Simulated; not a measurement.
# Preparing LaOF (P4/nmm) as a host crystal, part 2 of 2

Aim: the runs on the perfect crystal LaOF (P4/nmm) that a defect calculation needs first.

Plane-wave PAW DFT, LDA; single point of the host's primitive cell on a dense mesh (the session's first sound run).

So far: Starting point; Primitive cell on a dense mesh; Self-consistent run; Defect free supercell relaxed from its symmetric sites.

**5. Defect free supercell relaxed from displaced atoms**

This step: plane-wave PAW DFT, LDA; relaxation of the defect-free supercell from random displacements, a test of the host's stability.

The input, pristine.rattled/input.yaml:

```yaml
crystal:
  lattice:
    - [8.0023895707, 8.0023895707, 0.0]
    - [-8.0023895707, 8.0023895707, 0.0]
    - [0.0, 0.0, 11.4243539881]
  atoms:
    - { symbol: La, position: [0.125, 0.375, 0.3590008866] }
    - { symbol: La, position: [0.375, 0.125, 0.3590008866] }
    - { symbol: La, position: [0.125, 0.125, 0.1409991134] }
    - { symbol: La, position: [0.375, 0.375, 0.1409991134] }
    - { symbol: O, position: [0.0, 0.0, 0.25] }
    - { symbol: O, position: [0.25, 0.25, 0.25] }
    - { symbol: O, position: [0.0, 0.25, 0.25] }
    - { symbol: O, position: [0.25, 0.0, 0.25] }
    - { symbol: F, position: [0.0, 0.25, 0.0] }
    - { symbol: F, position: [0.25, 0.0, 0.0] }
    - { symbol: F, position: [0.0, 0.0, 0.0] }
    - { symbol: F, position: [0.25, 0.25, 0.0] }
    - { symbol: La, position: [0.125, 0.375, 0.8590008866] }
    - { symbol: La, position: [0.375, 0.125, 0.8590008866] }
    - { symbol: La, position: [0.125, 0.125, 0.6409991134] }
    - { symbol: La, position: [0.375, 0.375, 0.6409991134] }
    - { symbol: O, position: [0.0, 0.0, 0.75] }
    - { symbol: O, position: [0.25, 0.25, 0.75] }
    - { symbol: O, position: [0.0, 0.25, 0.75] }
    - { symbol: O, position: [0.25, 0.0, 0.75] }
    - { symbol: F, position: [0.0, 0.25, 0.5] }
    - { symbol: F, position: [0.25, 0.0, 0.5] }
    - { symbol: F, position: [0.0, 0.0, 0.5] }
    - { symbol: F, position: [0.25, 0.25, 0.5] }
    - { symbol: La, position: [0.125, 0.875, 0.3590008866] }
    - { symbol: La, position: [0.375, 0.625, 0.3590008866] }
    - { symbol: La, position: [0.125, 0.625, 0.1409991134] }
    - { symbol: La, position: [0.375, 0.875, 0.1409991134] }
    - { symbol: O, position: [0.0, 0.5, 0.25] }
    - { symbol: O, position: [0.25, 0.75, 0.25] }
[... 60 atom lines left out ...]
    - { symbol: O, position: [0.5, 0.75, 0.75] }
    - { symbol: O, position: [0.75, 0.5, 0.75] }
    - { symbol: F, position: [0.5, 0.75, 0.5] }
    - { symbol: F, position: [0.75, 0.5, 0.5] }
    - { symbol: F, position: [0.5, 0.5, 0.5] }
    - { symbol: F, position: [0.75, 0.75, 0.5] }
basis:
  ecutwfc: 420
  xc_grid: 2
hamiltonian:
  xc: lda
kpoints:
  mp_grid: { grid: [1, 1, 1] }
scf:
  occupations: { method: fermi_dirac, width: 0.01 }
  max_iter: 80
output:
  forces: true
relax:
  f_tol: 0.01
  max_steps: 120
  random_displacement: { amplitude: 0.08, seed: 57 }
checkpoint:
  write: "../pristine.rattled.run"
  compress: false
  write_wavefunctions: false
  write_every: 100000
```

Command:

```
$ dft run input.yaml --threads 4 --pin off --max-ram 7536MiB --backend cpu --events-out ev --progress --plain --runs-dir out
```

Numbers of over 12 decimals in the logs are rounded to 6 here.

The log of the run:

```text
[...]
Crystal: 96 atoms, lattice volume = 1463.191 Å³
Basis set: ecut = 420 eV, 28555 PW (Γ), exchange–correlation on 160×160×160 points (8 copies of the dense FFT grid, shifted against one another)
Bands: 480, of which v1, the nominal top of the filled ones, is band 384 counted from 1 (383 counted from 0)
Symmetry: 1 space group operations
k-points: 1
[...]
SCF iter   1: F=—  HF=-237809.330720 eV  |F-HF|=—  |Δ(HF+E_count)|=         —  Δρ=1.78e-2  dr2=3.96e0  ethr=1.77e-3  ⟨swp⟩=9.0  Hψ=2057  notcnv=0  defer=48
[...]
SCF iter   8: F=-237808.377011 eV  HF=-237808.377009 eV  |F-HF|=1.50e-6  |Δ(HF+E_count)|=   3.48e-6  Δρ=1.15e-5  dr2=1.30e-6  ethr=3.26e-10  ⟨swp⟩=3.0  Hψ=1585  notcnv=0
SCF 1 converged in 8 iterations: F = -237808.377011 eV  dr2 = 1.30e-6
[...]
relax step   1: F+E_penalty+E_count = -237808.37701087 eV  Δ(F+E_penalty+E_count) = +0.000e0 eV  max|allowed force component| = 2.058e0 eV/Å  Δτ_max = 0.0000 Å  (8 SCF iters, dr2 threshold 2.50e-6 eV, accepted)
[... the SCF cycles and remarks between the steps are left out from here to the last step ...]
relax step   2: F+E_penalty+E_count = -237808.69684348 eV  Δ(F+E_penalty+E_count) = -3.198e-1 eV  max|allowed force component| = 2.470e0 eV/Å  Δτ_max = 0.1909 Å  (8 SCF iters, dr2 threshold 1.00e-4 eV, accepted)
relax step   3: F+E_penalty+E_count = -237811.49937905 eV  Δ(F+E_penalty+E_count) = -2.803e0 eV  max|allowed force component| = 4.164e-2 eV/Å  Δτ_max = 0.1157 Å  (7 SCF iters, dr2 threshold 1.00e-4 eV, accepted)
relax step   4: F+E_penalty+E_count = -237811.49938572 eV  Δ(F+E_penalty+E_count) = -6.676e-6 eV  max|allowed force component| = 4.166e-2 eV/Å  Δτ_max = 0.0000 Å  (5 SCF iters, accepted)
relax step   5: F+E_penalty+E_count = -237811.50187388 eV  Δ(F+E_penalty+E_count) = -2.488e-3 eV  max|allowed force component| = 9.835e-4 eV/Å  Δτ_max = 0.0066 Å  (7 SCF iters, dr2 threshold 1.08e-7 eV, accepted)
[...]
SCF iter   2: F=-237811.501874 eV  HF=-237811.501874 eV  |F-HF|=5.24e-10  |Δ(HF+E_count)|=  5.24e-10  Δρ=4.64e-7  dr2=4.12e-9  ethr=1.62e-12  ⟨swp⟩=3.0  Hψ=1186  notcnv=0
SCF 6 converged in 2 iterations: F = -237811.501874 eV  dr2 = 4.12e-9
relax step   6: F+E_penalty+E_count = -237811.50187389 eV  Δ(F+E_penalty+E_count) = -3.638e-9 eV  max|allowed force component| = 9.673e-4 eV/Å  Δτ_max = 0.0000 Å  (2 SCF iters, accepted)
SCF converged after 2 iterations
Free energy (F): -237811.501874 eV
[...]
Internal energy: -237811.501874 eV  (E = F + TS)
E sigma→0 (E₀):  -237811.501874 eV
Fermi energy:    10.749557 eV
[...]
--- Forces (eV/Å), atoms counted from 1 ---
  atom   1  La    -0.00020493     0.00068245    -0.00058970
  atom   2  La    -0.00005288    -0.00012323    -0.00031877
  atom   3  La    -0.00024348     0.00019850    -0.00000614
  atom   4  La    -0.00057222    -0.00026784     0.00029018
  atom   5  O      0.00017114    -0.00037673     0.00010411
  atom   6  O     -0.00022968    -0.00026102    -0.00002646
  atom   7  O     -0.00020327    -0.00000447    -0.00050778
  atom   8  O      0.00005408     0.00075553     0.00026853
  atom   9  F     -0.00042270    -0.00003743    -0.00023323
  atom  10  F     -0.00035364    -0.00008906     0.00025896
  atom  11  F     -0.00023571     0.00055273    -0.00003163
  atom  12  F      0.00052842     0.00018836    -0.00025305
  atom  13  La    -0.00035972    -0.00003207     0.00035898
  atom  14  La    -0.00045991     0.00029349     0.00030593
  atom  15  La     0.00010430     0.00022531     0.00001701
  atom  16  La     0.00047658     0.00012820     0.00037104
  atom  17  O      0.00004578    -0.00017878     0.00036132
  atom  18  O     -0.00049795     0.00003620    -0.00018665
  atom  19  O     -0.00013800    -0.00019165     0.00022400
  atom  20  O     -0.00013607     0.00022565    -0.00075088
  atom  21  F      0.00022882     0.00003093    -0.00008530
  atom  22  F     -0.00018062    -0.00005627    -0.00019881
  atom  23  F     -0.00033127    -0.00043441     0.00038397
  atom  24  F     -0.00006243    -0.00027529     0.00046089
  atom  25  La     0.00096724    -0.00007179     0.00033014
  atom  26  La     0.00028188     0.00035170    -0.00013479
  atom  27  La    -0.00005555    -0.00063692     0.00063914
  atom  28  La    -0.00054075    -0.00039210     0.00033943
  atom  29  O      0.00027273     0.00011764     0.00041795
  atom  30  O     -0.00047043     0.00000537     0.00040826
  atom  31  O      0.00018787    -0.00026686     0.00022134
  atom  32  O      0.00003922    -0.00036543    -0.00007302
  atom  33  F     -0.00051692     0.00027109     0.00018548
  atom  34  F      0.00001228    -0.00023304    -0.00017733
  atom  35  F      0.00017528     0.00060809     0.00025764
  atom  36  F     -0.00025446    -0.00014162     0.00037914
  atom  37  La     0.00040108     0.00034136     0.00036249
  atom  38  La     0.00021396     0.00003134     0.00030242
  atom  39  La    -0.00034371     0.00015616     0.00049321
  atom  40  La     0.00035037     0.00057376    -0.00075078
[...]
atom  85  La    -0.00040266     0.00027235    -0.00033603
  atom  86  La     0.00002710    -0.00011267     0.00027146
  atom  87  La     0.00026332     0.00027328    -0.00031618
  atom  88  La     0.00009844    -0.00039575     0.00005213
  atom  89  O      0.00018686    -0.00015230     0.00061829
  atom  90  O     -0.00046492     0.00044696    -0.00019170
  atom  91  O      0.00018940    -0.00015819     0.00006795
  atom  92  O      0.00023055     0.00029425    -0.00000408
  atom  93  F     -0.00000264     0.00010592    -0.00040120
  atom  94  F      0.00011862    -0.00089816     0.00002000
  atom  95  F     -0.00001859    -0.00002314    -0.00020101
  atom  96  F      0.00031378     0.00002697     0.00034402
  max |Σ_I F_I| component: 1.07e-5 eV/Å
--- Relaxed structure (6 steps of the walk, 6 accepted, 0 SCFs on fresh bases) ---
  F+E_penalty+E_count = -237811.50187389 eV   max|allowed force component| = 9.673e-4 eV/Å
  atoms:
    - { symbol: La, position: [0.124784, 0.375121, 0.359447] }
    - { symbol: La, position: [0.374787, 0.125127, 0.359454] }
    - { symbol: La, position: [0.124787, 0.125122, 0.141508] }
    - { symbol: La, position: [0.374794, 0.375128, 0.141517] }
    - { symbol: O, position: [-0.000219, 0.000134, 0.250470] }
    - { symbol: O, position: [0.249790, 0.250122, 0.250478] }
    - { symbol: O, position: [-0.000212, 0.250125, 0.250488] }
    - { symbol: O, position: [0.249781, 0.000119, 0.250476] }
    - { symbol: F, position: [-0.000214, 0.250098, 0.000485] }
    - { symbol: F, position: [0.249788, 0.000119, 0.000477] }
    - { symbol: F, position: [-0.000222, 9.302918985034915e-5, 0.000472] }
    - { symbol: F, position: [0.249770, 0.250137, 0.000485] }
    - { symbol: La, position: [0.124780, 0.375117, 0.859447] }
    - { symbol: La, position: [0.374778, 0.125121, 0.859456] }
    - { symbol: La, position: [0.124781, 0.125121, 0.641509] }
    - { symbol: La, position: [0.374775, 0.375125, 0.641508] }
    - { symbol: O, position: [-0.000225, 0.000125, 0.750467] }
    - { symbol: O, position: [0.249786, 0.250113, 0.750479] }
    - { symbol: O, position: [-0.000214, 0.250122, 0.750477] }
    - { symbol: O, position: [0.249771, 0.000116, 0.750496] }
    - { symbol: F, position: [-0.000217, 0.250128, 0.500485] }
    - { symbol: F, position: [0.249791, 0.000127, 0.500486] }
    - { symbol: F, position: [-0.000200, 0.000123, 0.500467] }
    - { symbol: F, position: [0.249789, 0.250129, 0.500471] }
    - { symbol: La, position: [0.124780, 0.875131, 0.359435] }
    - { symbol: La, position: [0.374778, 0.625133, 0.359451] }
    - { symbol: La, position: [0.124793, 0.625124, 0.141495] }
    - { symbol: La, position: [0.374795, 0.875124, 0.141506] }
    - { symbol: O, position: [-0.000212, 0.500129, 0.250466] }
    - { symbol: O, position: [0.249792, 0.750120, 0.250460] }
    - { symbol: O, position: [-0.000208, 0.750134, 0.250463] }
    - { symbol: O, position: [0.249789, 0.500127, 0.250481] }
    - { symbol: F, position: [-0.000217, 0.750093, 0.000469] }
    - { symbol: F, position: [0.249784, 0.500129, 0.000478] }
    - { symbol: F, position: [-0.000239, 0.500098, 0.000470] }
    - { symbol: F, position: [0.249788, 0.750128, 0.000458] }
    - { symbol: La, position: [0.124769, 0.875115, 0.859442] }
    - { symbol: La, position: [0.374770, 0.625124, 0.859442] }
    - { symbol: La, position: [0.124771, 0.625117, 0.641499] }
    - { symbol: La, position: [0.374769, 0.875128, 0.641516] }
    - { symbol: O, position: [-0.000228, 0.500125, 0.750485] }
    - { symbol: O, position: [0.249772, 0.750115, 0.750462] }
    - { symbol: O, position: [-0.000232, 0.750120, 0.750473] }
    - { symbol: O, position: [0.249766, 0.500116, 0.750471] }
    - { symbol: F, position: [-0.000223, 0.750129, 0.500477] }
    - { symbol: F, position: [0.249779, 0.500126, 0.500477] }
    - { symbol: F, position: [-0.000216, 0.500118, 0.500475] }
    - { symbol: F, position: [0.249765, 0.750129, 0.500469] }
    - { symbol: La, position: [0.624790, 0.375132, 0.359469] }
    - { symbol: La, position: [0.874786, 0.125127, 0.359453] }
    - { symbol: La, position: [0.624782, 0.125132, 0.141518] }
    - { symbol: La, position: [0.874780, 0.375121, 0.141514] }
    - { symbol: O, position: [0.499781, 0.000140, 0.250475] }
    - { symbol: O, position: [0.749786, 0.250116, 0.250495] }
    - { symbol: O, position: [0.499789, 0.250140, 0.250503] }
    - { symbol: O, position: [0.749782, 0.000122, 0.250492] }
    - { symbol: F, position: [0.499771, 0.250114, 0.000508] }
    - { symbol: F, position: [0.749778, 0.000149, 0.000493] }
    - { symbol: F, position: [0.499790, 0.000110, 0.000476] }
    - { symbol: F, position: [0.749781, 0.250149, 0.000490] }
    - { symbol: La, position: [0.624774, 0.375138, 0.859451] }
    - { symbol: La, position: [0.874780, 0.125119, 0.859452] }
    - { symbol: La, position: [0.624779, 0.125134, 0.641527] }
    - { symbol: La, position: [0.874783, 0.375125, 0.641510] }
    - { symbol: O, position: [0.499769, 0.000136, 0.750480] }
    - { symbol: O, position: [0.749786, 0.250124, 0.750490] }
    - { symbol: O, position: [0.499782, 0.250140, 0.750501] }
    - { symbol: O, position: [0.749776, 0.000118, 0.750500] }
    - { symbol: F, position: [0.499795, 0.250134, 0.500498] }
    - { symbol: F, position: [0.749786, 0.000147, 0.500499] }
    - { symbol: F, position: [0.499791, 0.000144, 0.500474] }
    - { symbol: F, position: [0.749790, 0.250149, 0.500490] }
    - { symbol: La, position: [0.624789, 0.875135, 0.359457] }
    - { symbol: La, position: [0.874796, 0.625127, 0.359441] }
    - { symbol: La, position: [0.624785, 0.625125, 0.141519] }
    - { symbol: La, position: [0.874779, 0.875126, 0.141504] }
    - { symbol: O, position: [0.499791, 0.500142, 0.250489] }
    - { symbol: O, position: [0.749793, 0.750120, 0.250479] }
    - { symbol: O, position: [0.499796, 0.750142, 0.250494] }
    - { symbol: O, position: [0.749792, 0.500114, 0.250491] }
    - { symbol: F, position: [0.499774, 0.750097, 0.000490] }
    - { symbol: F, position: [0.749756, 0.500149, 0.000493] }
    - { symbol: F, position: [0.499777, 0.500116, 0.000480] }
    - { symbol: F, position: [0.749779, 0.750151, 0.000479] }
    - { symbol: La, position: [0.624775, 0.875120, 0.859457] }
    - { symbol: La, position: [0.874774, 0.625121, 0.859447] }
    - { symbol: La, position: [0.624773, 0.625133, 0.641509] }
    - { symbol: La, position: [0.874775, 0.875126, 0.641508] }
    - { symbol: O, position: [0.499770, 0.500136, 0.750468] }
    - { symbol: O, position: [0.749774, 0.750119, 0.750480] }
    - { symbol: O, position: [0.499773, 0.750136, 0.750488] }
    - { symbol: O, position: [0.749768, 0.500122, 0.750479] }
    - { symbol: F, position: [0.499770, 0.750133, 0.500496] }
    - { symbol: F, position: [0.749803, 0.500163, 0.500485] }
    - { symbol: F, position: [0.499783, 0.500128, 0.500485] }
    - { symbol: F, position: [0.749773, 0.750146, 0.500471] }
```

Wall time 50 s (4 threads of Intel Xeon Platinum 8488C (Sapphire Rapids), shared host); peak memory 2.3 GiB.

The steps of the relaxation:

| step | energy less that of the first step (eV) | largest force component (eV/Å) |
| --- | --- | --- |
| 1 | 0.0000 | 2.0584 |
| 2 | -0.3198 | 2.4696 |
| 3 | -3.1224 | 0.0416 |
| 4 | -3.1224 | 0.0417 |
| 5 | -3.1249 | 0.0010 |
| 6 | -3.1249 | 0.0010 |

The relaxation ends 33 meV an atom lower than the displaced start, with a largest force component of 9.7e-4 eV/Å.

**6. Outcome**

```
supercell relaxed in its symmetry less the displaced and relaxed one : 0.000 eV
energy an atom at the zone centre alone less that on the dense mesh  : 0.002 eV
```

What this shows: Step 5: The energy fell by 3.125 eV from the randomly displaced start; the atoms end within 0.005 Å of the sites as typed, once the mean shift is taken out. The displaced cell ends within 0.01 eV of the symmetric one relaxed in its symmetry, so no lower structure shows in this supercell. All at zero temperature.

[Logs are printed without paths, hosts, clocks, repeated set-up lines and the standing remarks that a program may print on its own settings, such as how far it seeks lower states.]

[Hosts, paths, dates, database ids (printed as entryN), source tags and the programs' standing remarks are cut or masked in the printed files.]

[Runs of the host that timed out are not shown.]

[For some hosts the program warned that the k-mesh of the response run may be too coarse for force constants and the static dielectric constant; such warnings are not always shown.]
